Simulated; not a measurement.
Computed results, one entry a study.

### BaO (Fm-3m) as a reference phase

Symmetry: Fm-3m, No. 225, cubic system. Conventional cell: a = 5.490 Å, b = 5.490 Å, c = 5.490 Å, α = 90.00°, β = 90.00°, γ = 90.00°. Nearest to Ba lie 6 O at 2.75 Å. O has 6 Ba at 2.75 Å nearest. Farther neighbours and most contacts between anions are not listed.

```
method                                             : plane-wave PAW DFT, PBEsol; relaxation of a reference phase for chemical potentials; PAW set soft_1
program                                            : unnamed code
settings                                           : cutoff 420 eV, 8×8×8 k-mesh, smearing width 0.01 eV, PAW set soft 1
cost                                               : 1 run, 3 s in all on 4 threads of Arm Neoverse V1, shared host (the runs of this entry)
formation energy from Ba (bcc) and O (O2 molecule) : -2.595 eV/atom
volume per atom, start and end                     : 21.73 and 20.68 Å³
cell vectors at the end, lengths                   : 3.882, 3.882, 3.882 Å
```

The cell shrank by 4.8 % in volume. The energy per atom is on the program's own zero and has a meaning only in differences between runs alike.

[Logs are printed without paths, hosts, clocks, repeated set-up lines and the standing remarks that a program may print on its own settings, such as how far it seeks lower states.]

[Hosts, paths, dates, database ids (printed as entryN), source tags and the programs' standing remarks are cut or masked in the printed files.]
